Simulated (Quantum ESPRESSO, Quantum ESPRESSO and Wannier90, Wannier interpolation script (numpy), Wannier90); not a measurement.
**Spin Hall response of AlCo**

Aim: the intrinsic spin Hall conductivity of AlCo and its change with filling.

Calculated with Quantum ESPRESSO and Wannier90; PBE, plane waves, spinors with spin–orbit coupling; Wannier interpolation.

Report form: the programs' logs are mostly left out.

**1. Set-up**

It takes space group Pm-3m (No. 221, cubic). Conventional cell: a = 2.819 Å, b = 2.819 Å, c = 2.819 Å, α = 90.00°, β = 90.00°, γ = 90.00°. Nearest to Al lie 8 Co at 2.44 Å. Nearest to Co lie 8 Al at 2.44 Å. Farther neighbours are not listed.

The cell is taken from the Materials Project. The cell comes from a database of computed structures and need not be a phase that has been made.

**2. SCF on spinors**

A spin Hall current needs spin–orbit coupling here, so the states are spinors from the start. The run fixes the density and the energy scale for the windows of the Wannier step.

Input file scf.in:

```
&control
  calculation = 'scf', prefix = 'w', outdir = './tmp', pseudo_dir = './pseudo'
/
&system
  ibrav = 0, nat = 2, ntyp = 2
  ecutwfc = 82
  occupations = 'smearing', smearing = 'fd', degauss = 0.003675
  nbnd = 37
  noncolin = .true., lspinorb = .true.
/
&electrons
  conv_thr = 1e-09, mixing_beta = 0.4, mixing_mode = 'plain', electron_maxstep = 100
/
CELL_PARAMETERS angstrom
 2.81940321 0.00000000 0.00000000
 0.00000000 2.81940321 0.00000000
 0.00000000 0.00000000 2.81940321
ATOMIC_SPECIES
 Al 1.0 Al.upf
 Co 1.0 Co.upf
ATOMIC_POSITIONS crystal
 Al 0.00000000 0.00000000 0.00000000
 Co 0.50000000 0.50000000 0.50000000
K_POINTS automatic
 7 7 7 0 0 0
```

Run with:

```sh
> OMP_NUM_THREADS=1 mpirun -n 4 pw.x -nk 4 -in scf.in > scf.out
```

Elapsed: 6.3 s, on 4 MPI ranks of AMD EPYC 9R45, shared host.

This step gave:

```yaml
fermi_energy: 15.20 eV
```

The run, held to time reversal, converged; its Fermi energy lies at 15.20 eV on this program's zero.

**3. States along a path**

A path that lies mostly off the mesh serves as the test of the interpolation.

Input file bands.in:

```
&control
  calculation = 'bands', prefix = 'w', outdir = './tmp', pseudo_dir = './pseudo', verbosity = 'low'
/
&system
  ibrav = 0, nat = 2, ntyp = 2
  ecutwfc = 82
  occupations = 'smearing', smearing = 'fd', degauss = 0.003675
  nbnd = 37
  noncolin = .true., lspinorb = .true.
/
&electrons
  conv_thr = 1e-09, mixing_beta = 0.4, mixing_mode = 'plain', electron_maxstep = 100, diago_full_acc = .true.
/
CELL_PARAMETERS angstrom
 2.81940321 0.00000000 0.00000000
 0.00000000 2.81940321 0.00000000
 0.00000000 0.00000000 2.81940321
ATOMIC_SPECIES
 Al 1.0 Al.upf
 Co 1.0 Co.upf
ATOMIC_POSITIONS crystal
 Al 0.00000000 0.00000000 0.00000000
 Co 0.50000000 0.50000000 0.50000000
K_POINTS crystal_b
6
 0.00000000 0.00000000 0.00000000 10
 0.00000000 0.50000000 0.00000000 10
 0.50000000 0.50000000 0.00000000 10
 0.00000000 0.00000000 0.00000000 10
 0.50000000 0.50000000 0.50000000 10
 0.00000000 0.50000000 0.00000000 10
```

Run with:

```sh
> OMP_NUM_THREADS=1 mpirun -n 4 pw.x -nk 4 -in bands.in > bands.out
```

Wall time 9.4 s (4 MPI ranks).

**4. States on the Wannier mesh**

This interface needs every point of a uniform mesh, without symmetry, and many empty states for the outer window.

Input file nscf.in:

```
&control
  calculation = 'nscf', prefix = 'w', outdir = './tmp', pseudo_dir = './pseudo', verbosity = 'low'
/
&system
  ibrav = 0, nat = 2, ntyp = 2
  ecutwfc = 82
  occupations = 'smearing', smearing = 'fd', degauss = 0.003675
  nbnd = 62
  noncolin = .true., lspinorb = .true.
  nosym = .true., noinv = .true.
/
&electrons
  conv_thr = 1e-09, mixing_beta = 0.4, mixing_mode = 'plain', electron_maxstep = 100, diago_full_acc = .true.
/
CELL_PARAMETERS angstrom
 2.81940321 0.00000000 0.00000000
 0.00000000 2.81940321 0.00000000
 0.00000000 0.00000000 2.81940321
ATOMIC_SPECIES
 Al 1.0 Al.upf
 Co 1.0 Co.upf
ATOMIC_POSITIONS crystal
 Al 0.00000000 0.00000000 0.00000000
 Co 0.50000000 0.50000000 0.50000000
K_POINTS crystal
125
 0.0000000000 0.0000000000 0.0000000000 0.00800000
 0.0000000000 0.0000000000 0.2000000000 0.00800000
 0.0000000000 0.0000000000 0.4000000000 0.00800000
 ... (the rest of the uniform mesh)
```

Run with:

```sh
> OMP_NUM_THREADS=1 mpirun -n 4 pw.x -nk 4 -in nscf.in > nscf.out
```

It took 40 s on 4 MPI ranks.

**5. The interface to Wannier90**

Overlaps between neighbouring points give spreads and the position operator; the spin matrices serve the spin current.

Input file pw2wan.in:

```
&inputpp
  outdir = './tmp', prefix = 'w', seedname = 'w'
  write_mmn = .true., write_amn = .true., write_spn = .true., spn_formatted = .true.
/
```

Run with:

```sh
> OMP_NUM_THREADS=1 mpirun -n 4 pw2wannier90.x -in pw2wan.in > pw2wannier90.out
```

The job ended after 12 s (4 MPI ranks).

**6. Wannier90**

The subspace is chosen for smoothness across the zone with the frozen states kept; with no localisation steps the functions are the projections of the trial orbitals on that subspace.

Input file w.win:

```
num_wann = 26
num_bands = 54
exclude_bands = 1-8
dis_win_max = 55.47
dis_froz_max = 18.2
dis_num_iter = 100
dis_conv_tol = 1e-7
dis_mix_ratio = 0.8
num_iter = 0
conv_tol = 1e-6
conv_window = 4
num_print_cycles = 50
guiding_centres = true
spinors = true
spn_formatted = true
write_u_matrices = true
begin projections
f=0.000000,0.000000,0.000000:s;p
f=0.500000,0.500000,0.500000:s;p;d
end projections
begin unit_cell_cart
ang
 2.81940321 0.00000000 0.00000000
 0.00000000 2.81940321 0.00000000
 0.00000000 0.00000000 2.81940321
end unit_cell_cart
begin atoms_frac
Al 0.00000000 0.00000000 0.00000000
Co 0.50000000 0.50000000 0.50000000
end atoms_frac
mp_grid = 5 5 5
begin kpoints
 0.0000000000 0.0000000000 0.0000000000
 0.0000000000 0.0000000000 0.2000000000
 0.0000000000 0.0000000000 0.4000000000
 ... (the rest of the uniform mesh)
end kpoints
```

Run with:

```sh
> OMP_NUM_THREADS=1 mpirun -n 4 wannier90.x w > wannier90.out
```

This step gave:

```yaml
gauge_invariant_spread: 17.45 Å²
diagonal_spread: 8.09e-6 Å²
off_diagonal_spread: 13.19 Å²
total_spread: 30.64 Å²
```

**7. Check of the interpolation**

Before any sum the model is held against the path.

Input file w.win:

```
(the same file with)
geninterp = true
```

Run with:

```sh
> OMP_NUM_THREADS=1 postw90.x w > geninterp.out
```

Wannier model against the run's bands. Electronic bands along the path, in eV, zero at the Fermi level; # counts the bands kept:

```csv
point,#7,#8,#9,#10,#11,#12,#13,#14
Γ,-0.83,-0.83,-0.83,-0.83,-0.72,-0.72,6.09,6.09
halfway,-1.33,-1.33,-1.26,-1.26,-0.73,-0.73,1.51,1.51
X,-1.75,-1.75,-1.68,-1.68,-0.67,-0.67,0.27,0.27
halfway,-2.13,-2.13,-1.61,-1.61,-1.11,-1.11,0.18,0.18
M,-2.66,-2.66,-1.53,-1.53,-1.46,-1.46,-0.22,-0.22
halfway,-1.81,-1.81,-1.26,-1.26,-1.14,-1.14,1.76,1.76
Γ,-0.83,-0.83,-0.83,-0.83,-0.72,-0.72,6.09,6.09
halfway,-1.78,-1.78,-1.59,-1.59,-1.56,-1.56,3.78,3.78
R,-0.22,-0.22,-0.22,-0.22,1.94,1.94,2.13,2.13
halfway,-1.80,-1.80,-1.52,-1.52,-0.66,-0.66,0.27,0.27
X,-1.75,-1.75,-1.68,-1.68,-0.67,-0.67,0.27,0.27
```

The same for DFT:

| point | #7 | #8 | #9 | #10 | #11 | #12 | #13 | #14 |
| --- | --- | --- | --- | --- | --- | --- | --- | --- |
| Γ | -0.83 | -0.83 | -0.83 | -0.83 | -0.72 | -0.72 | 6.09 | 6.09 |
| X | -1.75 | -1.75 | -1.68 | -1.68 | -0.67 | -0.67 | 0.24 | 0.24 |
| M | -2.67 | -2.67 | -1.53 | -1.53 | -1.47 | -1.47 | -0.21 | -0.21 |
| Γ | -0.83 | -0.83 | -0.83 | -0.83 | -0.72 | -0.72 | 6.09 | 6.09 |
| R | -0.17 | -0.17 | -0.17 | -0.17 | 2.33 | 2.33 | 2.49 | 2.49 |
| X | -1.75 | -1.75 | -1.68 | -1.68 | -0.67 | -0.67 | 0.24 | 0.24 |

Read from the output:

- miss along the path near the Fermi energy, r.m.s.: 0.0312 eV
- miss along the path near the Fermi energy, largest: 0.2029 eV

**8. Interpolation on dense meshes**

Now the model is summed over the zone. Several meshes show the convergence; the finer ones use the symmetry of the state to skip equivalent points.

A script takes Wannier90's subspace and gauge as they are, with no iterations of its own, and reads the exact spin matrices. Pairs of states closer than 0.02 eV are damped in the spin and orbital sums (the key broadening serves the optics alone). Meshes are rounded to multiples of the Wannier mesh, and the results are averaged over the point group, which imposes its zeros and equalities. The key l_leaves_out drops the listed p shells from the orbital operator. 

Input file berry.in:

```
seed = w
model = wannier90
reduce_mesh = true
fermi_energy = 15.20491
temperature = 300
threads = 4
electrons = 12
meshes = 35 35 35  75 75 75  110 110 110
outer_window = 3.76 55.47
frozen_window = 3.76 18.2
l_leaves_out = 4  # p shells of the metals
broadening = 0.05
```

Run with:

```sh
> python berry.py berry.in
```

Counting electrons on the dense mesh moves the Fermi energy by +53 meV from the typed one; the mesh and smearing of the self-consistent run and the miss of the model all enter. All sums of the script use the moved value.

The model follows the run's bands within 1.5 eV of the Fermi energy to 31 meV r.m.s. and 203 meV at worst, inside the 50 and 400 meV that were set as limits.

On the meshes from coarse to fine the spin Hall component z:xy at 300 K reads 78, 78 and 78 (hbar/e) S/cm. The last step changes it by under 1 %, so at the Fermi energy the sum has settled for this model.

T = 300 K, mesh [110, 110, 110]. Spin Hall conductivity, z:xy = x:yz = y:zx against shift of the Fermi energy, zero at the neutral filling:

shift of the Fermi energy (eV), spin Hall conductivity, z:xy = x:yz = y:zx ((hbar/e) S/cm) and a bar from the least value:
```
    -1.50       -561 
    -1.40       -317 #########
    -1.30       -128 ################
    -1.20        209 ############################
    -1.10        271 ##############################
    -1.00        226 ############################
    -0.90        178 ###########################
    -0.80        112 ########################
    -0.65         72 #######################
    -0.55         65 #######################
    -0.45         70 #######################
    -0.35         96 ########################
    -0.25        139 #########################
    -0.15        116 ########################
    -0.05         88 #######################
     0.00         78 #######################
     0.05         70 #######################
     0.15         62 ######################
     0.25         60 ######################
     0.35         69 #######################
     0.45        122 #########################
     0.55        186 ###########################
     0.65        129 #########################
     0.80        100 ########################
     0.90         92 ########################
     1.00         85 #######################
     1.10         79 #######################
     1.20         72 #######################
     1.30         64 #######################
     1.40         56 ######################
     1.50         46 ######################
```

**9. Spin Hall conductivity by postw90**

postw90 gives one component by its own formula, as a check of size and sign.

Input file w.win:

```
(the same file with)
berry = true
berry_task = shc
shc_method = qiao
berry_kmesh = 20 20 20
shc_alpha = 1
shc_beta = 2
shc_gamma = 3
kubo_adpt_smr = false
kubo_smr_fixed_en_width = 0.1
fermi_energy_min = 14.2049
fermi_energy_max = 16.2049
fermi_energy_step = 0.1
```

Run with:

```sh
> OMP_NUM_THREADS=1 mpirun -n 4 postw90.x w > shc.out
```

T = 0 K, mesh [20, 20, 20]. The spin Hall conductivity, z:xy by shift of the Fermi energy, zero at the Fermi energy typed for the model:

| shift of the Fermi energy (eV) | spin Hall conductivity, z:xy ((hbar/e) S/cm) |
| --- | --- |
| -1.000 | 170 |
| -0.900 | 118 |
| -0.800 | 166 |
| -0.700 | 93.4 |
| -0.600 | 114 |
| -0.500 | 90.5 |
| -0.400 | 102 |
| -0.300 | -98.4 |
| -0.200 | 298 |
| -0.100 | 96.4 |
| 0.000 | 89.8 |
| 0.100 | 80.9 |
| 0.200 | 10.2 |
| 0.300 | 51.2 |
| 0.400 | 54.8 |
| 0.500 | 44.2 |
| 0.600 | 122 |
| 0.700 | 31.5 |
| 0.800 | 244 |
| 0.900 | 25.9 |
| 1.000 | 254 |

The scan is centred on the Fermi energy typed for the model. At zero temperature and on this coarse mesh it is a rough check: at zero shift it gives 89.8, and the dense sum at 300 K gave 77.8 for this component, at a Fermi energy moved by +53 meV. The two also damp close pairs of states differently (0.1 and 0.02 eV), which matters where spin–orbit splittings are that small.

**10. By hand**

The volume an atom is 11.21 Å³, and its cube root, d = 2.24 Å, serves as a length scale. One conductance quantum over that length gives (e²/h)/d = 3.874×10⁻⁵ S / 2.24×10⁻⁸ cm = 1729 S/cm. The computed 78 (ħ/e) × S/cm is 0.05 of that. For a sample with a resistivity of 50 μΩ cm (σ = 2×10⁴ S/cm, a value assumed for the example) the spin Hall angle, θ = (2e/ħ) σ_s/σ, would be 2 × 78/20000 = 0.78 %; authors who leave out the factor 2 quote half of that.

**11. Results**

| Item | Value |
| --- | --- |
| spin Hall conductivity z:xy (spin:current,field) at 300 K | 78 (hbar/e) S/cm |
| Wannier functions | 26, miss along the path 31 meV r.m.s. near the Fermi energy |

The spin Hall conductivity z:xy is 78 (hbar/e) S/cm, a small value. Only the intrinsic part is computed; wherever there are carriers, scattering adds side-jump and skew parts of either sign. The cell comes from a database of computed structures and need not be a phase that has been made.

[Logs and program files are shortened in this print: banners, set-up blocks, solver, clock and traceback lines can be left out without a mark of their own.]

[Logs are printed without paths, hosts, clocks, repeated set-up lines and the standing remarks that a program may print on its own settings, such as how far it seeks lower states.]

[Hosts, paths, dates, database ids (printed as entryN), source tags and the programs' standing remarks are cut or masked in the printed files.]

[Where a cell is said to come from a database of computed structures, the database is the Materials Project.]

[Lattice constants of own cells that a recipe calls measured were typed without a cited source.]

[This study's Quantum ESPRESSO runs used version 7.5.]
